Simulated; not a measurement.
**Starting-point dependence of the GW gap of TlBr (Pm-3m)**

How much of the starting functional survives in the G0W0 gap of TlBr (Pm-3m)?

Program: an electronic-structure code. Level of theory: G0W0 on several functionals, plane waves, PAW. Results are calculated unless marked as measured.

In doubt: masses and optical values from hybrid runs of this build are listed as unsure (steps 3, 4), which bears on the screening that GW takes from such a start.

### 1. Set-up

The structure is cubic, space group Pm-3m (No. 221). The conventional cell has a = 3.980 Å, b = 3.980 Å, c = 3.980 Å, α = 90.00°, β = 90.00°, γ = 90.00°. Nearest to Tl lie 8 Br at 3.45 Å. Br has 8 Tl at 3.45 Å nearest. Farther neighbours and most contacts between anions are not listed.

Structure file:

```cif
data_structure
_symmetry_space_group_name_H-M 'P 1'
_symmetry_Int_Tables_number 1
_cell_length_a 3.9800
_cell_length_b 3.9800
_cell_length_c 3.9800
_cell_angle_alpha 90.000
_cell_angle_beta 90.000
_cell_angle_gamma 90.000
_cell_volume 63.04
loop_
_atom_site_label
_atom_site_type_symbol
_atom_site_fract_x
_atom_site_fract_y
_atom_site_fract_z
_atom_site_occupancy
Tl1 Tl 0.00000 0.00000 0.00000 1
Br2 Br 0.50000 0.50000 0.50000 1
```

The cell and positions come from the Crystallography Open Database and are kept as given unless a step says otherwise. Spin-orbit coupling is left out unless a step names it.

### 2. G0W0 on PBE

Now the one-shot GW correction: screening in the RPA, then the self-energy of the levels asked for. This step takes PAW set soft_1 files.

This step: G0W0 on PBE, plane waves, PAW; PAW set soft_1.

Contents of input.yaml:

```yaml
crystal:
  lattice:
    - [3.98, 0.0, 0.0]
    - [0.0, 3.98, 0.0]
    - [0.0, 0.0, 3.98]
  atoms:
    - { symbol: Tl, position: [0.0, 0.0, 0.0] }
    - { symbol: Br, position: [0.5, 0.5, 0.5] }
kpoints:
  mp_grid: { grid: [4, 4, 4] }
hamiltonian:
  xc: pbe
  pseudopotentials: { kind: paw, paw: { folder: soft_1 } }
scf:
  occupations: { method: fixed }
gw:
  n_empty_bands: 188
  ecut_chi: 120
  qp_bands: [v2, c2]
  qp_kpoints: band_edges
  screening: { model: contour_deformation }
```

The run is started by

```bash
$ dft run input.yaml --threads 24 --pin off --max-ram 82944MiB --backend cuda --events-out ev --progress --plain --runs-dir out --devices 1 --max-vram 78GiB
```

Numbers of over 12 decimals in the logs are rounded to 6 here.

What it wrote:

```text
GPUs: using 1 of 1 available (devices: 1).
Engine: dft, aarch64-unknown-linux-gnu
Pseudopotentials: kind: paw
Pseudopotential: Tl, paw, valence charge 13, recommended cutoff 420 eV (normal), soft_1/Tl.paw
Pseudopotential: Br, paw, valence charge 7, recommended cutoff 420 eV (normal), soft_1/Br.paw
Functional definition: PBE
  parameter kappa = 0.804
  parameter beta = 0.066725
  exchange = pbe_x(kappa = kappa, mu = beta*pi^2/3)
  correlation = pbe_c(beta = beta)
device memory: the entry about to start is reckoned to put 0.5 GiB on a device that reports 175.4 GiB free (of which the cap on the GPU budget leaves the run 78.0 GiB)
GPU FFT provider: cuFFT
GPU libraries: cuBLAS 13.8.1, cuFFT 12.4.0, cuSOLVER 12.3.2
GPU matrix products: emulated (plane waves: as basis.precision tells), large ones in fixed point in workspaces of 1.00 GiB
Crystal: 2 atoms, lattice volume = 63.045 Å³
Basis set: ecut = 420 eV, 1237 PW (Γ)
Bands: 14, of which v1, the nominal top of the filled ones, is band 10 counted from 1 (9 counted from 0)
Symmetry: 48 space group operations
Space group: Pm-3m (ITA 221), of the structure as read, at distance tolerance 4.0e-5 Å
k-points: 10 of 64
Non-local potential: Tl, projectors of the file, l = 0: 2, l = 1: 2, l = 2: 2, l = 3: 1
Non-local potential: Br, projectors of the file, l = 0: 2, l = 1: 2, l = 2: 2
PAW form: soft (Blöchl's): semilocal exchange-correlation on the pseudo side does not see the compensation charge
PAW one-centre angular grid: Tl, 590 points (default); XC on 64 Gauss nodes
PAW one-centre angular grid: Br, 110 points (default); XC on 64 Gauss nodes
Initial density: superposition of atomic densities (chi_scale 0.1, normalization cell, long waves kept (reshape's long-wave potential 0.00 eV rms))
Initial wavefunctions: pseudopotential atomic-orbital guess
GPU buffer pool allocated for 19683 grid points (all kernels)
GPU transforms: local potential and band sums: pruned to the plane-wave sphere, on 27×27×27
Functional: x = pbe(κ = 0.804, μ = 0.219515), c = pbe(β = 0.066725)
SCF iter   1: F=—  HF=-14231.555894 eV  |F-HF|=—  |Δ(HF+E_count)|=         —  Δρ=2.98e-2  dr2=1.04e0  ethr=3.10e-3  ⟨swp⟩=4.0  Hψ=651  notcnv=0  defer=10
preconditioner: auto → Resta (q_TF=auto, 2.253 Å⁻¹)  ε∞=3.4  [insulator: Δε(μ)=1.374 eV  Ē_g=13.554 eV  n_scr=18 (ndim 8)  ℏωp=20.9 eV  f_vac=0.000  ε∞_Penn≈3.4]
SCF iter   2: F=—  HF=-14231.200720 eV  |F-HF|=—  |Δ(HF+E_count)|=   3.55e-1  Δρ=9.32e-3  dr2=9.52e-2  ethr=3.10e-3  ⟨swp⟩=3.0  Hψ=329  notcnv=0  defer=17
SCF iter   3: F=—  HF=-14231.168763 eV  |F-HF|=—  |Δ(HF+E_count)|=   3.20e-2  Δρ=3.39e-3  dr2=7.16e-3  ethr=4.76e-4  ⟨swp⟩=2.9  Hψ=314  notcnv=0  defer=18
SCF iter   4: F=—  HF=-14231.167881 eV  |F-HF|=—  |Δ(HF+E_count)|=   8.82e-4  Δρ=4.27e-4  dr2=1.41e-4  ethr=3.58e-5  ⟨swp⟩=2.9  Hψ=253  notcnv=0  defer=17
SCF iter   5: F=—  HF=-14231.168003 eV  |F-HF|=—  |Δ(HF+E_count)|=   1.22e-4  Δρ=1.12e-4  dr2=5.16e-6  ethr=7.03e-7  ⟨swp⟩=2.0  Hψ=263  notcnv=0  defer=17
SCF iter   6: F=—  HF=-14231.168011 eV  |F-HF|=—  |Δ(HF+E_count)|=   8.32e-6  Δρ=2.13e-5  dr2=2.71e-7  ethr=2.58e-8  ⟨swp⟩=2.0  Hψ=229  notcnv=0  defer=2
SCF iter   7: F=-14231.168012 eV  HF=-14231.168012 eV  |F-HF|=8.70e-9  |Δ(HF+E_count)|=   5.17e-7  Δρ=3.69e-6  dr2=6.89e-9  ethr=5.00e-10  ⟨swp⟩=5.8  Hψ=643  notcnv=0
SCF 1 converged in 7 iterations: F = -14231.168012 eV  dr2 = 6.89e-9
  greatest PAW one-centre occupation: 0.967 electrons in one spin orbital (limit 2), on the Tl atom at site 0 (counted from 0), in its partial waves of l = 2
device memory: the entry about to start is reckoned to put 0.5 GiB on a device that reports 175.2 GiB free (of which the cap on the GPU budget leaves the run 78.0 GiB)
NSCF: frozen V_eff on 10 k-points, pencils in batches of 32, up to order 56
the band table was solved once the SCF had ended and its energy, with any forces and stress, was formed, with the checks that follow a solve (871 applications of the Hamiltonian). They found nothing against the state; the energy, forces and stress were not computed again (output.eigenvalues in the input reference)
device memory: the entry about to start is reckoned to put 9.6 GiB on a device that reports 175.0 GiB free (of which the cap on the GPU budget leaves the run 78.0 GiB)
NSCF: frozen V_eff on 10 k-points
G₀W₀ screening: q 1/10
[... further progress lines ...]
SCF converged after 7 iterations
Free energy (F): -14231.168012 eV
Harris-Foulkes:  -14231.168012 eV  (|F-HF|=8.70e-9)
Internal energy: -14231.168012 eV  (E = F + TS)
E sigma→0 (E₀):  -14231.168012 eV
Fermi energy:    5.256802 eV
--- Per-component energies (eV) ---
  E_band       = -39.532044
  E_kinetic    = 396.679607
  E_local      = -1134.856847  (includes V_loc(G=0)·N_el)
  E_nonlocal   = 367.485200
  E_hartree    = 403.369326
  E_xc         = -383.876266
  E_vxc        = -232.956517  (∫ρ·V_xc dr)
  E_paw        = -12497.018359  (= ΣΔE_a)
  E_vpaw       = -242.623873  (= ΣTr[D̂ρ^β])
  E_aug_tail   = -0.000044  (compensation charges beyond the density's cutoff)
  E_ewald      = -1382.950630
  E_smearing   = -0.000000  (= −TS)
  E_closure    = 0.000000  (closes the sum)
  Σ components = -14231.168012   (vs F -14231.168012, Δ=0.00e0)
--- Band table (eV; the first three rows and the last of 10) ---
  k-point 0: bands = [... 6 lower, 0.5985, 3.9569, 3.9569, 3.9569, 12.2652, 12.2652, 12.4815, 12.4815]
  k-point 1: bands = [... 6 lower, 0.1454, 4.1931, 4.1931, 4.3374, 9.3343, 11.7400, 11.7400, 12.6412]
  k-point 2: bands = [... 6 lower, -0.2869, 4.4580, 4.4580, 5.2568, 7.1120, 11.0190, 11.0190, 13.2640]
  k-point 9: bands = [... 6 lower, 2.4911, 3.3394, 3.3394, 3.3394, 7.3945, 7.3945, 7.3945, 18.0671]
--- G₀W₀: contour deformation, 6 samples at zero and on the imaginary axis and 1 off it, 64 q-points, 188 empty bands' worth ---
  eigenvalues of the whole cell's RPA ε∞ on this k-mesh (on a slab, of 1 + 4πα/V) = 6.5804, 6.5804, 6.5804; static W/v taken at q = 0 is 0.151967
  bands read: the sum over 198 bands ends inside a degenerate multiplet in 2 slots, whose members it reads at an even weight; the widest, k=1: bands 198 to 199 (counted from 1) at 1/2 each
  gw.qp_kpoints: band_edges: 4 of 10 stored k-points solved, in 1 pass; an edge of the gap read off the rows below is read off those points alone
    valence top: of the k-points left out ik 6 came nearest to being solved in a further pass, in band 10 (counted from 1, as in the quasiparticle table): it holds the edge there only if its correction is more favourable than any solved in that band by at least 0.575 eV; those differ by 0.113 eV
    conduction bottom: of the k-points left out ik 8 came nearest to being solved in a further pass, in band 12 (counted from 1, as in the quasiparticle table): it holds the edge there only if its correction is more favourable than any solved in that band by at least 1.547 eV; those differ by 0.251 eV
    ik  band        ε_KS         Σx   Σc(E_QP)       V_xc       Z   E_QP_lin       E_QP  E_QP is
     2     9      4.4580   -19.7109     2.7400   -16.1094  0.7332     3.5743     3.5964  root
     2    10      5.2568   -18.9958     1.5173   -16.6677  0.7608     4.4307     4.4460  root
     2    11      7.1120    -6.8242    -3.2608   -10.2417  0.8021     7.2691     7.2687  root
     2    12     11.0190    -6.5955    -4.0628   -11.0529  0.7737    11.4174    11.4135  root
     3     9      4.3413   -19.3973     2.7642   -15.7702  0.7314     3.4556     3.4784  root
     3    10      4.8888   -19.1583     1.9709   -16.3492  0.7508     4.0325     4.0506  root
     3    11      8.8762    -6.9018    -3.6445   -10.7996  0.7934     9.1307     9.1296  root
     3    12     10.6990    -8.4421    -4.0436   -12.8337  0.7608    11.0510    11.0470  root
     5     9      2.3279   -17.0061     3.2573   -12.8757  0.6953     1.4165     1.4548  root
     5    10      4.5420   -19.5856     2.7269   -16.0117  0.7327     3.6738     3.6950  root
     5    11     10.1259    -8.6348    -3.9118   -12.8899  0.7618    10.4731    10.4692  root
     5    12     10.1259    -8.6348    -3.9118   -12.8899  0.7618    10.4731    10.4692  root
     9     9      3.3394   -19.0122     3.0674   -15.0207  0.7163     2.3833     2.4153  root
     9    10      3.3394   -19.0122     3.0674   -15.0207  0.7163     2.3833     2.4153  root
     9    11      7.3945    -6.0888    -3.3143    -9.5470  0.8012     7.5389     7.5385  root
     9    12      7.3945    -6.0888    -3.3143    -9.5470  0.8012     7.5389     7.5385  root
```

Wall time 3.7 s (1 × NVIDIA GB200 (shared by 2 runs) with 24 threads of Arm Neoverse V2, shared host); peak memory 1.2 GiB.

In the SCF lines HF is the Harris–Foulkes energy and dr2 the Hartree energy of the density residual, in eV; the loop may stop once dr2 is under the threshold and the program's other checks hold. Hψ counts applications of the Hamiltonian.

Numbers from this step:

* bands summed: 198
* RPA ε∞ on this mesh (eigenvalues): 6.580, 6.580, 6.580
* plane waves in the screening matrix: 179
* q-points in the mesh: 64
* G0W0 gap on the mesh: 2.823 eV
* k of the valence top: 0, 0, -0.5
* k of the conduction bottom: 0, 0, -0.5
* starting gap on the mesh: 1.855 eV
* Z at the valence top: 0.7608
* Z at the conduction bottom: 0.8021
* least direct G0W0 gap on the computed points: 2.823 eV

The gap on the mesh goes from 1.86 eV to 2.82 eV, a correction of +0.97 eV. Between the two edge states, bare exchange in place of the xc potential would open the gap by 5.75 eV, and correlation takes back 4.78 eV.

### 3. G0W0 on HSE06

One-shot GW remembers its start. Another functional's orbitals and levels show by how much.

This step: G0W0 on HSE06, plane waves, PAW; PAW set soft_1.

Changes to input.yaml since step 2:

```diff
@@ -11,3 +11,3 @@
 hamiltonian:
-  xc: pbe
+  xc: hse06
   pseudopotentials: { kind: paw, paw: { folder: soft_1 } }
```

What it wrote:

```text
GPUs: using 1 of 1 available (devices: 1).
[...]
davidson cushion auto → on  (no smearing: the cushion is to keep the highest requested band from converging to the state above it; pin scf.eigensolver.cushion to override)
[...]
Crystal: 2 atoms, lattice volume = 63.045 Å³
Basis set: ecut = 420 eV, 1237 PW (Γ)
Bands: 14, of which v1, the nominal top of the filled ones, is band 10 counted from 1 (9 counted from 0)
Symmetry: 48 space group operations
[...]
k-points: 10 of 64
[...]
SCF iter   1: F=—  HF=-14231.549117 eV  |F-HF|=—  |Δ(HF+E_count)|=         —  Δρ=3.04e-2  dr2=1.09e0  ethr=1.00e-1  ⟨swp⟩=6.7  Hψ=426  notcnv=0
[...]
iter 2 solved again at ethr=3.97e-4 eV; its pass at ethr=5.44e-3 eV (dr2=7.95e-2 eV) is discarded
[...]
SCF iter   4: F=-14231.165268 eV  HF=-14231.165238 eV  |F-HF|=3.01e-5  |Δ(HF+E_count)|=   1.10e-3  Δρ=6.02e-4  dr2=2.24e-4  ethr=2.83e-5  ⟨swp⟩=4.0  Hψ=380  notcnv=0
SCF 1 stopped early in 4 iterations: F = -14231.165268 eV  dr2 = 2.24e-4
[...]
Free energy (F): -14236.432924 eV
Frozen-core exchange: fock
[...]
Internal energy: -14236.432924 eV  (E = F + TS)
E sigma→0 (E₀):  -14236.432924 eV
Fermi energy:    4.763876 eV
[...]
--- Band table (eV; the first three rows and the last of 10) ---
  k-point 0: bands = [... 6 lower, -0.0682, 3.1570, 3.1570, 3.1570, 12.5849, 12.5849]
  k-point 1: bands = [... 6 lower, -0.6915, 3.4061, 3.4061, 3.7193, 9.6460, 12.2288]
  k-point 2: bands = [... 6 lower, -1.2517, 3.6823, 3.6823, 4.7639, 7.3118, 11.4420]
  k-point 9: bands = [... 6 lower, 2.0201, 2.4585, 2.4585, 2.4585, 7.5793, 7.5793]
  guard bands above this table: 2 of the run's 14 bands. The solve was not asked for them (output.publish_guard_bands: true or output.eigenvalues: true publishes all)
[...]
2     9      3.6823   -19.6979     2.4079   -16.8951  0.7675     3.2847     3.2875  root
     2    10      4.7639   -18.8966     1.2340   -17.1323  0.7943     4.2297     4.2335  root
     2    11      7.3118    -6.6295    -3.1690    -9.9385  0.8274     7.4519     7.4517  root
     2    12     11.4420    -6.4047    -3.8091   -10.4497  0.8062    11.6786    11.6780  root
     3     9      3.5637   -19.4115     2.4261   -16.5872  0.7660     3.1627     3.1656  root
     3    10      4.2918   -19.0708     1.6458   -16.9341  0.7853     3.7972     3.8008  root
     3    11      9.1738    -6.6772    -3.4873   -10.3316  0.8202     9.3411     9.3407  root
     3    12     11.1016    -8.0748    -3.8193   -12.1019  0.7919    11.3103    11.3094  root
[...]
9     9      2.4585   -18.9956     2.6682   -15.9011  0.7536     2.0281     2.0322  root
     9    10      2.4585   -18.9956     2.6682   -15.9011  0.7536     2.0281     2.0322  root
     9    11      7.5793    -5.8890    -3.1941    -9.2082  0.8268     7.7046     7.7044  root
     9    12      7.5793    -5.8890    -3.1941    -9.2082  0.8268     7.7046     7.7044  root
```

The job ended after 7.8 s (1 × NVIDIA GB200 (shared by 2 runs) with 24 threads; peak memory 1.3 GiB).

Numbers from this step:

- bands summed: 198
- RPA ε∞ on this mesh (eigenvalues): 4.983, 4.983, 4.983
- plane waves in the screening matrix: 179
- q-points in the mesh: 64
- G0W0 gap on the mesh: 3.218 eV
- k of the valence top: 0, 0, -0.5
- k of the conduction bottom: 0, 0, -0.5
- starting gap on the mesh: 2.548 eV
- Z at the valence top: 0.7943
- Z at the conduction bottom: 0.8274
- least direct G0W0 gap on the computed points: 3.218 eV

Against the run with 4×4×4 mesh, 188 empty bands, screening to 120 eV, PAW set soft_1 files on PBE, the gap moves by +0.40 eV, while the start moved by +0.69 eV.

### 4. G0W0 on PBE0

This step: G0W0 on PBE0, plane waves, PAW; PAW set soft_1.

Changes to input.yaml since step 3:

```diff
@@ -11,3 +11,3 @@
 hamiltonian:
-  xc: hse06
+  xc: pbe0
   pseudopotentials: { kind: paw, paw: { folder: soft_1 } }
```

What it wrote:

```text
GPUs: using 1 of 1 available (devices: 1).
[...]
Crystal: 2 atoms, lattice volume = 63.045 Å³
Basis set: ecut = 420 eV, 1237 PW (Γ)
Bands: 14, of which v1, the nominal top of the filled ones, is band 10 counted from 1 (9 counted from 0)
Symmetry: 48 space group operations
[...]
k-points: 10 of 64
[...]
3    11      9.4931    -6.6670    -3.3837   -10.0006  0.8338     9.4429     9.4429  root
     3    12     11.4639    -8.0584    -3.6852   -11.7179  0.8102    11.4383    11.4383  root
[...]
9     9      2.0669   -18.9959     2.5020   -16.2874  0.7739     1.8597     1.8604  root
     9    10      2.0669   -18.9959     2.5020   -16.2874  0.7739     1.8597     1.8604  root
     9    11      7.8897    -5.8737    -3.1041    -8.8823  0.8396     7.7942     7.7941  root
     9    12      7.8897    -5.8737    -3.1041    -8.8823  0.8396     7.7942     7.7941  root
[key lines of the parts left out:]
Free energy (F): -14233.375700 eV
Fermi energy:    4.421199 eV
```

It took 7 s on 1 × NVIDIA GB200 (shared by 2 runs) with 24 threads; peak memory 1.3 GiB; 20 s of CPU time.

This step gave:

| Quantity | Value |
| --- | --- |
| bands summed | 198 |
| RPA ε∞ on this mesh (eigenvalues) | 4.503, 4.503, 4.503 |
| plane waves in the screening matrix | 179 |
| G0W0 gap on the mesh | 3.418 eV |
| k of the valence top | 0, 0, -0.5 |
| k of the conduction bottom | 0, 0, -0.5 |
| starting gap on the mesh | 3.183 eV |
| least direct G0W0 gap on the computed points | 3.418 eV |

Against the run with 4×4×4 mesh, 188 empty bands, screening to 120 eV, PAW set soft_1 files on HSE06, the gap moves by +0.20 eV, while the start moved by +0.63 eV.

### 5. Side by side

All on the 4×4×4 mesh with 188 empty bands and screening to 120 eV. Times are wall times on 1 × NVIDIA GB200 (shared by 2 runs) with 24 threads of Arm Neoverse V2, shared host, good to a factor of about two.

```csv
start,starting gap (eV),shift (eV),G0W0 gap (eV),RPA ε∞ (harmonic mean),"Z (valence, conduction)",time
PBE,1.86,+0.97,2.82,6.58,"0.76, 0.80",3.7 s
HSE06,2.55,+0.67,3.22,4.98,"0.79, 0.83",7.8 s
PBE0,3.18,+0.24,3.42,4.50,"0.81, 0.84",7 s
```

The parts of the quasiparticle energy at the two band edges (eV; QP = start + Σx + Σc − Vxc):

```csv
run,edge,start,Σx,Σc,Vxc,Z,QP
PBE,valence top,5.26,-19.00,1.52,-16.67,0.76,4.45
PBE,conduction bottom,7.11,-6.82,-3.26,-10.24,0.80,7.27
HSE06,valence top,4.76,-18.90,1.23,-17.13,0.79,4.23
HSE06,conduction bottom,7.31,-6.63,-3.17,-9.94,0.83,7.45
PBE0,valence top,4.42,-18.89,1.13,-17.46,0.81,4.12
PBE0,conduction bottom,7.60,-6.62,-3.08,-9.64,0.84,7.54
```

For a hybrid start, Vxc holds its share of exact exchange.

### 6. What came out

- G0W0@PBE: 2.82 eV (start 1.86 eV)
- G0W0@HSE06: 3.22 eV (start 2.55 eV)
- G0W0@PBE0: 3.42 eV (start 3.18 eV)
- known limits: not at the basis limit; no spin-orbit coupling; coarse k mesh

What this shows: The starting gaps span 1.33 eV and the G0W0 gaps 0.60 eV. Between PBE and PBE0, 0.60 eV of the 1.33 eV survives, 45 %. PBE0 screens less than PBE (ε∞ 4.50 against 6.58). Of the 0.60 eV by which its G0W0 gap is higher, the correlation part gives +0.57 eV, and exchange with the one-particle terms, which follow the orbitals, +0.03 eV. The smallest correction, +0.24 eV, is on PBE0, the start nearest to reproducing itself. Bands and cutoff are finite, so the gap is not at the basis limit. The miss can reach some tenths of an eV and take either sign; the mesh is an error of its own. The 4×4×4 mesh is coarse for this cell (its supercell is 16 Å along the shortest edge). The RPA ε∞ on it, from the PBE start, is 6.58; such meshes misread the long-range screening, most where the gap is narrow. The program warns that the mesh is coarse for exact exchange, which bears on the hybrid start's gap. Where an edge is built on 6p states of lead, bismuth or thallium, scalar-relativistic gaps usually stand too wide, by a few tenths to over one eV. The many-body steps are scalar-relativistic: spin-orbit coupling is not in them.

[Paths, hosts, dates, memory and timing lines, banners, echoed tables and standing remarks are left out of the program output.]

[Logs are printed without paths, hosts, clocks, repeated set-up lines and the standing remarks that a program may print on its own settings, such as how far it seeks lower states.]

[Runs of the session that timed out or met a known fault of the program may be left out.]

[Cells called generated may have been cut or substituted from an entry of the Crystallography Open Database or the Materials Project.]

[Hosts, paths, dates, database ids (printed as entryN), source tags and the programs' standing remarks are cut or masked in the printed files.]
